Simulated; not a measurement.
# Anharmonic phonons and stability of RbClO3 (R3m), part 2 of 2

Wanted: self-consistent phonon frequencies, thermal pressure and a stability verdict for RbClO3.

DFT LDA, scalar-relativistic, plane waves, PAW.

So far. Step 2 (A first coarse run): The start is under -0.43 GPa at this level and looks like an insulator or semiconductor on this mesh.

## 4. Finding the static equilibrium

The vibrations must be taken about the equilibrium of this functional, not about the starting cell, so the structure is relaxed.

Input file input.yaml:

```yaml
crystal:
  lattice:
    - [2.9468068526, 1.7013397296, 2.6200820331]
    - [-2.9468068526, 1.7013397296, 2.6200820331]
    - [0.0, -3.4026794592, 2.6200820331]
  atoms:
    - { symbol: Rb, position: [0.0011569614, 0.0011569614, 0.0011569614] }
    - { symbol: Cl, position: [0.469979328, 0.469979328, 0.469979328] }
    - { symbol: O, position: [0.5317480846, 0.1264675413, 0.5317480846] }
    - { symbol: O, position: [0.5317480846, 0.5317480846, 0.1264675413] }
    - { symbol: O, position: [0.1264675413, 0.5317480846, 0.5317480846] }
kpoints:
  mp_grid: { grid: [6, 6, 6] }
hamiltonian:
  xc: lda
scf:
  occupations: { method: gaussian, width: 0.02 }
output:
  forces: true
  stress: true
  eigenvalues: true
relax:
  adjacent_minimum: "off"
  f_tol: 0.005
  max_steps: 80
  cell: { stress_tol: 0.05 }
```

Command:

```console
$ dft run input.yaml --threads 18 --pin off --max-ram 92160MiB --backend cuda --events-out ev --progress --plain --runs-dir out --max-vram 78GiB
```

Numbers of over 12 decimals in the logs are rounded to 6 here.

Log:

```text
[...]
Crystal: 5 atoms, lattice volume = 78.815 Å³
Basis set: ecut = 420 eV, 1545 PW (Γ)
Bands: 22, of which v1, the nominal top of the filled ones, is band 17 counted from 1 (16 counted from 0)
Symmetry: 6 space group operations
[...]
k-points: 32 of 216 (time reversal used)
[...]
SCF iter   1: F=—  HF=-5876.975256 eV  |F-HF|=—  |Δ(HF+E_count)|=         —  Δρ=1.09e-2  dr2=8.00e-2  ethr=1.77e-3  ⟨swp⟩=6.4  Hψ=3918  notcnv=0
[...]
SCF iter   2: F=—  HF=-5876.955441 eV  |F-HF|=—  |Δ(HF+E_count)|=   1.98e-2  Δρ=4.11e-3  dr2=7.13e-3  ethr=2.35e-4  ⟨swp⟩=2.1  Hψ=1365  notcnv=0  defer=32
[...]
SCF iter   7: F=-5876.953266 eV  HF=-5876.953266 eV  |F-HF|=1.33e-9  |Δ(HF+E_count)|=   6.19e-8  Δρ=2.07e-6  dr2=3.78e-9  ethr=2.94e-10  ⟨swp⟩=9.8  Hψ=3234  notcnv=0
SCF 1 converged in 7 iterations: F = -5876.953266 eV  dr2 = 3.78e-9
[...]
relax step   1: F+E_penalty+E_count = -5876.95326637 eV  Δ(F+E_penalty+E_count) = +0.000e0 eV  max|allowed force component| = 3.200e-3 eV/Å  Δτ_max = 0.0000 Å  P = -0.438 GPa  Ω = 78.815 Å³  (7 SCF iters, dr2 threshold 1.00e-7 eV, accepted)
[...]
Crystal: 5 atoms, lattice volume = 77.370 Å³
Basis set: ecut = 420 eV, 1491 PW (Γ)
[...]
SCF iter   2: F=—  HF=-5876.960503 eV  |F-HF|=—  |Δ(HF+E_count)|=   1.24e-3  Δρ=1.15e-3  dr2=7.17e-4  ethr=1.29e-5  ⟨swp⟩=2.0  Hψ=1062  notcnv=0
[...]
SCF iter   6: F=-5876.960161 eV  HF=-5876.960161 eV  |F-HF|=1.59e-9  |Δ(HF+E_count)|=   5.56e-8  Δρ=4.45e-6  dr2=1.15e-8  ethr=1.43e-9  ⟨swp⟩=5.6  Hψ=3473  notcnv=0
SCF 2 converged in 6 iterations: F = -5876.960161 eV  dr2 = 1.15e-8
[...]
SCF 3 converged in 5 iterations: F = -5876.958877 eV  dr2 = 5.65e-8
[...]
SCF 4 converged in 5 iterations: F = -5876.958950 eV  dr2 = 3.55e-9
[...]
SCF 5 converged in 5 iterations: F = -5876.955152 eV  dr2 = 3.90e-11
[...]
SCF 6 converged in 5 iterations: F = -5876.956240 eV  dr2 = 1.70e-8
[...]
SCF iter   2: F=—  HF=-5876.955358 eV  |F-HF|=—  |Δ(HF+E_count)|=   8.13e-5  Δρ=1.51e-5  dr2=2.96e-8  ethr=3.29e-10  ⟨swp⟩=3.3  Hψ=1412  notcnv=0
[...]
SCF iter   6: F=-5876.955358 eV  HF=-5876.955358 eV  |F-HF|=0.00e0  |Δ(HF+E_count)|=  4.55e-12  Δρ=4.13e-8  dr2=1.47e-12  ethr=1.00e-12  ⟨swp⟩=4.1  Hψ=2333  notcnv=0
SCF 7 converged in 6 iterations: F = -5876.955358 eV  dr2 = 1.47e-12
relax step   7: F+E_penalty+E_count = -5876.95535840 eV  Δ(F+E_penalty+E_count) = +8.819e-4 eV  max|allowed force component| = 2.427e-3 eV/Å  Δτ_max = 0.0000 Å  P = -0.024 GPa  Ω = 77.546 Å³  stress off target by 4.54e-2 GPa  SCF on the basis re-selected at this cell (its energy is not comparable with the rows above)  (6 SCF iters)
[...]
SCF converged after 6 iterations
Free energy (F): -5876.955358 eV
[...]
Internal energy: -5876.955358 eV  (E = F + TS)
E sigma→0 (E₀):  -5876.955358 eV
Fermi energy:    6.341042 eV
[...]
--- Forces (eV/Å), atoms counted from 1 ---
  atom   1  Rb     0.00000000    -0.00000000    -0.00103746
  atom   2  Cl     0.00000000     0.00000000    -0.00242775
  atom   3  O      0.00020856    -0.00012041     0.00115369
  atom   4  O     -0.00000000     0.00024082     0.00115369
  atom   5  O     -0.00020856    -0.00012041     0.00115369
  max |Σ_I F_I| component: 4.12e-6 eV/Å
--- Stress (GPa, compression-positive) ---
       -0.013201       0.000000      -0.000000
        0.000000      -0.013201       0.000000
       -0.000000       0.000000      -0.045380
  P = ⅓ Tr σ = -0.0239 GPa (-0.239 kbar)
--- Band table (eV; the first three rows and the last of 32) ---
  k-point 0: bands = [... 13 lower, 2.3426, 2.3426, 3.1169, 3.1752, 10.1088, 11.0740, 11.0740, 11.5909, ... 1 higher]
  k-point 1: bands = [... 13 lower, 2.2163, 2.2910, 3.1548, 3.2235, 10.3480, 10.7974, 11.0418, 11.6686, ... 1 higher]
  k-point 2: bands = [... 13 lower, 2.1679, 2.1861, 3.1046, 3.3231, 10.0134, 11.0225, 11.0677, 11.8467, ... 1 higher]
  k-point 31: bands = [... 13 lower, 2.6703, 2.6703, 3.5800, 3.9174, 8.7648, 8.7648, 9.8844, 13.8674, ... 1 higher]
--- Relaxed structure (5 steps of the walk, 5 accepted, 2 SCFs on fresh bases) ---
[...]
cell:  # Å, volume = 77.5458 Å³
    - [2.937335, 1.695871, 2.594542]
    - [-2.937335, 1.695871, 2.594542]
    - [0, -3.391743, 2.594542]
  atoms:
    - { symbol: Rb, position: [0.00257452, 0.00257452, 0.00257452] }
    - { symbol: Cl, position: [0.470281, 0.470281, 0.470281] }
    - { symbol: O, position: [0.531537, 0.125170, 0.531537] }
    - { symbol: O, position: [0.531537, 0.531537, 0.125170] }
    - { symbol: O, position: [0.125170, 0.531537, 0.531537] }
```

Run time: 4.2 s. Hardware: 1 × NVIDIA GB200 with 18 threads of Arm Neoverse V2, shared host; peak memory 1 GiB; 9.1 s of CPU time.

The steps of the relaxation:

| step | energy less that of the first step (eV) | largest force component (eV/Å) | pressure (GPa) | volume (Å³) |
| --- | --- | --- | --- | --- |
| 1 | 0.0000 | 0.0032 | -0.44 | 78.81 |
| 2 | -0.0069 | 0.0244 | 0.17 | 77.37 |
| 3 | -0.0056 | 0.0105 | -0.01 | 77.78 |
| 4 | -0.0057 | 0.0047 | -0.01 | 77.77 |
| 5 | -0.0019 | 0.0048 | -0.09 | 77.77 |
| 6 | -0.0030 | 0.0026 | -0.01 | 77.55 |
| 7* | -0.0021 | 0.0024 | -0.02 | 77.55 |

Relaxation steps marked * repeat the geometry before them on a plane-wave basis chosen anew for their cell, so energy and pressure can jump there. The log counts 2 steps on a newly chosen plane-wave basis, not all of them marked here; energy and pressure can jump at such steps.

Forces are held to the 6 operations that the run works with; a distortion that breaks them can't arise in this run.

| conventional cell, symmetrised | before | after | change |
| --- | --- | --- | --- |
| a (Å) | 5.894 | 5.875 | -0.3 % |
| b (Å) | 5.894 | 5.875 | -0.3 % |
| c (Å) | 7.860 | 7.784 | -1.0 % |
| volume (Å³/atom) | 15.76 | 15.51 | -1.6 % |

The atoms that moved most (Å, as changes of fractional coordinates times the final cell):

| atom | dx | dy | dz | length |
| --- | --- | --- | --- | --- |
| Rb1 | 0.000 | 0.000 | 0.011 | 0.011 |
| O3 | 0.003 | -0.002 | -0.004 | 0.006 |
| O4 | 0.000 | 0.004 | -0.004 | 0.006 |
| O5 | -0.003 | -0.002 | -0.004 | 0.006 |

This step gave:

| Property | Result |
| --- | --- |
| pressure | -0.02393 GPa |
| gap on the k-mesh | 4.847 eV |
| volume per atom | 15.51 Å³/atom |

The relaxation ends with a largest force component of 0.0024 eV/Å and a pressure of -0.02 GPa.

## 5. Tight relaxation

The relaxation is repeated with tighter thresholds on force and stress, since phonons are sensitive to what is left; a change of mesh or smearing in the input moves the cell too.

Input file input.yaml:

```yaml
crystal:
  lattice:
    - [2.9373352284, 1.6958712848, 2.5945420628]
    - [-2.9373352284, 1.6958712848, 2.5945420628]
    - [0.0, -3.3917425696, 2.5945420628]
  atoms:
    - { symbol: Rb, position: [0.0025745185, 0.0025745185, 0.0025745185] }
    - { symbol: Cl, position: [0.4702808056, 0.4702808056, 0.4702808056] }
    - { symbol: O, position: [0.5315373963, 0.1251698832, 0.5315373963] }
    - { symbol: O, position: [0.5315373963, 0.5315373963, 0.1251698832] }
    - { symbol: O, position: [0.1251698832, 0.5315373963, 0.5315373963] }
kpoints:
  mp_grid: { grid: [6, 6, 6] }
hamiltonian:
  xc: lda
scf:
  occupations: { method: fixed }
output:
  forces: true
  stress: true
  eigenvalues: true
relax:
  adjacent_minimum: "off"
  f_tol: 0.001
  max_steps: 60
  cell: { stress_tol: 0.01 }
```

Log:

```text
[...]
Crystal: 5 atoms, lattice volume = 77.546 Å³
Basis set: ecut = 420 eV, 1491 PW (Γ)
Bands: 22, of which v1, the nominal top of the filled ones, is band 17 counted from 1 (16 counted from 0)
Symmetry: 6 space group operations
[...]
k-points: 32 of 216 (time reversal used)
[...]
SCF iter   1: F=—  HF=-5876.977865 eV  |F-HF|=—  |Δ(HF+E_count)|=         —  Δρ=1.11e-2  dr2=8.09e-2  ethr=1.77e-3  ⟨swp⟩=4.4  Hψ=3267  notcnv=0  defer=91
[...]
SCF iter   2: F=—  HF=-5876.957550 eV  |F-HF|=—  |Δ(HF+E_count)|=   2.03e-2  Δρ=4.20e-3  dr2=7.14e-3  ethr=2.38e-4  ⟨swp⟩=2.2  Hψ=1309  notcnv=0  defer=93
[...]
SCF iter   7: F=-5876.955358 eV  HF=-5876.955358 eV  |F-HF|=8.03e-10  |Δ(HF+E_count)|=   4.72e-8  Δρ=2.18e-6  dr2=3.88e-9  ethr=2.94e-10  ⟨swp⟩=11.0  Hψ=3887  notcnv=0
SCF 1 converged in 7 iterations: F = -5876.955358 eV  dr2 = 3.88e-9
[...]
relax step   1: F+E_penalty+E_count = -5876.95535841 eV  Δ(F+E_penalty+E_count) = +0.000e0 eV  max|allowed force component| = 2.375e-3 eV/Å  Δτ_max = 0.0000 Å  P = -0.024 GPa  Ω = 77.546 Å³  (7 SCF iters, dr2 threshold 1.00e-7 eV, accepted)
[...]
Crystal: 5 atoms, lattice volume = 77.462 Å³
[...]
SCF iter   2: F=—  HF=-5876.955817 eV  |F-HF|=—  |Δ(HF+E_count)|=   3.29e-5  Δρ=1.35e-4  dr2=6.33e-6  ethr=9.64e-8  ⟨swp⟩=2.4  Hψ=1043  notcnv=0  defer=32
[...]
SCF iter   5: F=-5876.955759 eV  HF=-5876.955759 eV  |F-HF|=1.99e-10  |Δ(HF+E_count)|=   8.29e-9  Δρ=1.84e-6  dr2=2.83e-9  ethr=8.02e-11  ⟨swp⟩=9.4  Hψ=3877  notcnv=0
SCF 2 converged in 5 iterations: F = -5876.955759 eV  dr2 = 2.83e-9
relax step   2: F+E_penalty+E_count = -5876.95575938 eV  Δ(F+E_penalty+E_count) = -4.010e-4 eV  max|allowed force component| = 2.008e-3 eV/Å  Δτ_max = 0.0009 Å  P = +0.004 GPa  Ω = 77.462 Å³  energy of the carried Pulay correction = +3.308e-4 eV  (5 SCF iters, dr2 threshold 2.73e-8 eV, accepted)
[...]
relax step   3: F+E_penalty+E_count = -5876.95575356 eV  Δ(F+E_penalty+E_count) = +5.819e-6 eV  max|allowed force component| = 4.674e-3 eV/Å  Δτ_max = 0.0029 Å  P = -0.010 GPa  Ω = 77.469 Å³  energy of the carried Pulay correction = +3.062e-4 eV  (6 SCF iters, dr2 threshold 1.85e-9 eV, accepted)
[...]
relax step   6: F+E_penalty+E_count = -5876.95509544 eV  Δ(F+E_penalty+E_count) = +1.688e-5 eV  max|allowed force component| = 2.132e-4 eV/Å  Δτ_max = 0.0009 Å  P = -0.001 GPa  Ω = 77.445 Å³  energy of the carried Pulay correction = -3.285e-5 eV  (6 SCF iters, dr2 threshold 2.10e-9 eV, accepted)
[...]
relax step   7: F+E_penalty+E_count = -5876.95531227 eV  Δ(F+E_penalty+E_count) = -2.168e-4 eV  max|allowed force component| = 2.308e-4 eV/Å  Δτ_max = 0.0000 Å  P = +0.001 GPa  Ω = 77.445 Å³  stress off target by 1.09e-2 GPa  SCF on the basis re-selected at this cell (its energy is not comparable with the rows above)  (6 SCF iters)
[...]
relax step   8: F+E_penalty+E_count = -5876.95526241 eV  Δ(F+E_penalty+E_count) = +4.986e-5 eV  max|allowed force component| = 5.391e-4 eV/Å  Δτ_max = 0.0002 Å  P = -0.001 GPa  Ω = 77.453 Å³  energy of the carried Pulay correction = -5.128e-5 eV  (5 SCF iters, dr2 threshold 2.99e-10 eV, accepted)
[...]
SCF iter   3: F=—  HF=-5876.955347 eV  |F-HF|=—  |Δ(HF+E_count)|=  2.89e-10  Δρ=1.54e-6  dr2=2.86e-10  ethr=6.00e-12  ⟨swp⟩=2.1  Hψ=932  notcnv=0  defer=85
[...]
SCF iter   6: F=-5876.955347 eV  HF=-5876.955347 eV  |F-HF|=9.09e-13  |Δ(HF+E_count)|=  1.82e-12  Δρ=3.72e-8  dr2=6.33e-13  ethr=1.00e-12  ⟨swp⟩=10.9  Hψ=4509  notcnv=0
SCF 9 converged in 6 iterations: F = -5876.955347 eV  dr2 = 6.33e-13
relax step   9: F+E_penalty+E_count = -5876.95534652 eV  Δ(F+E_penalty+E_count) = -8.411e-5 eV  max|allowed force component| = 6.232e-4 eV/Å  Δτ_max = 0.0000 Å  P = +0.001 GPa  Ω = 77.453 Å³  stress off target by 3.79e-3 GPa  SCF on the basis re-selected at this cell (its energy is not comparable with the rows above)  (6 SCF iters)
basis re-selected at this cell: Δ(F+E_penalty+E_count) = -8.411e-5 eV, ΔP = +0.001 GPa vs the last step (what re-selecting the basis moved, of the pressure what is left beyond the Pulay correction that the steps carried, after the strain that the cell walked since its last selection, with what the two solves' SCF thresholds leave and, on support functions, any second-order correction that the steps lacked; it is no m [...]
SCF converged after 6 iterations
Free energy (F): -5876.955347 eV
[...]
Internal energy: -5876.955347 eV  (E = F + TS)
E sigma→0 (E₀):  -5876.955347 eV
Fermi energy:    3.929429 eV
[...]
--- Forces (eV/Å), atoms counted from 1 ---
  atom   1  Rb    -0.00000000    -0.00000000     0.00000511
  atom   2  Cl    -0.00000000     0.00000000    -0.00062405
  atom   3  O     -0.00007471     0.00004313     0.00020486
  atom   4  O     -0.00000000    -0.00008627     0.00020486
  atom   5  O      0.00007471     0.00004313     0.00020486
  max |Σ_I F_I| component: 4.37e-6 eV/Å
--- Stress (GPa, compression-positive) ---
       -0.001077       0.000000      -0.000000
        0.000000      -0.001077      -0.000000
       -0.000000      -0.000000       0.003787
  P = ⅓ Tr σ = 0.0005 GPa (0.005 kbar)
--- Band table (eV; the first three rows and the last of 32) ---
  k-point 0: bands = [... 13 lower, 2.3544, 2.3544, 3.1312, 3.1852, 10.1275, 11.0916, 11.0916, 11.6097, ... 1 higher]
  k-point 1: bands = [... 13 lower, 2.2282, 2.3028, 3.1655, 3.2378, 10.3660, 10.8141, 11.0591, 11.6867, ... 1 higher]
  k-point 2: bands = [... 13 lower, 2.1802, 2.1977, 3.1161, 3.3369, 10.0280, 11.0398, 11.0829, 11.8649, ... 1 higher]
  k-point 31: bands = [... 13 lower, 2.6829, 2.6829, 3.5940, 3.9294, 8.7760, 8.7760, 9.8981, 13.8960, ... 1 higher]
--- Relaxed structure (6 steps of the walk, 6 accepted, 3 SCFs on fresh bases) ---
[...]
cell:  # Å, volume = 77.4535 Å³
    - [2.938263, 1.696407, 2.589815]
    - [-2.938263, 1.696407, 2.589815]
    - [0, -3.392814, 2.589815]
  atoms:
    - { symbol: Rb, position: [0.00265542, 0.00265542, 0.00265542] }
    - { symbol: Cl, position: [0.470366, 0.470366, 0.470366] }
    - { symbol: O, position: [0.531436, 0.125208, 0.531436] }
    - { symbol: O, position: [0.531436, 0.531436, 0.125208] }
    - { symbol: O, position: [0.125208, 0.531436, 0.531436] }
```

Elapsed: 4.7 s, on 1 × NVIDIA GB200 with 18 threads; peak memory 1 GiB; 11 s of CPU time.

Relaxation path:

| step | energy less that of the first step (eV) | largest force component (eV/Å) | pressure (GPa) | volume (Å³) |
| --- | --- | --- | --- | --- |
| 1 | 0.0000 | 0.0024 | -0.02 | 77.55 |
| 2 | -0.0004 | 0.0020 | 0.00 | 77.46 |
| 3 | -0.0004 | 0.0047 | -0.01 | 77.47 |
| 4 | -0.0005 | 0.0010 | 0.00 | 77.45 |
| 5 | 0.0002 | 0.0015 | -0.01 | 77.45 |
| 6 | 0.0003 | 0.0002 | 0.00 | 77.44 |
| 7 | 0.0000 | 0.0002 | 0.00 | 77.44 |
| 8 | 0.0001 | 0.0005 | 0.00 | 77.45 |
| 9* | 0.0000 | 0.0006 | 0.00 | 77.45 |

Relaxation steps marked * repeat the geometry before them on a plane-wave basis chosen anew for their cell, so energy and pressure can jump there. The log counts 3 steps on a newly chosen plane-wave basis, not all of them marked here; energy and pressure can jump at such steps.

The run keeps the 6 symmetry operations that it works with, so distortions that break them were not tested.

| conventional cell, symmetrised | before | after | change |
| --- | --- | --- | --- |
| a (Å) | 5.875 | 5.877 | +0.0 % |
| b (Å) | 5.875 | 5.877 | +0.0 % |
| c (Å) | 7.784 | 7.769 | -0.2 % |
| volume (Å³/atom) | 15.51 | 15.49 | -0.1 % |

The relaxed structure:

```
Rb Cl O
1.0
     2.93826    1.69641    2.58982
    -2.93826    1.69641    2.58982
     0.00000   -3.39281    2.58982
Rb Cl O
1 1 3
Direct
  0.00266 0.00266 0.00266
  0.47037 0.47037 0.47037
  0.53144 0.12521 0.53144
  0.53144 0.53144 0.12521
  0.12521 0.53144 0.53144
```

Numbers from this step:

```
pressure        : 5.44e-4 GPa
volume per atom : 15.49 Å³/atom
```

The residual pressure is 5.4e-4 GPa, small enough for phonons.

## 6. What came out

```yaml
phonons_at_temperature: not obtained
```

What this shows: The sampling at temperature was not started, because a trial frame showed that it would not fit the time allowed; the session ends with the prepared cell.

[Logs are printed without paths, hosts, clocks, repeated set-up lines and the standing remarks that a program may print on its own settings, such as how far it seeks lower states.]

[Hosts, paths, dates, database ids (printed as entryN), source tags and the programs' standing remarks are cut or masked in the printed files.]

[A step with changed settings may run another functional than the one named; its input shows which.]
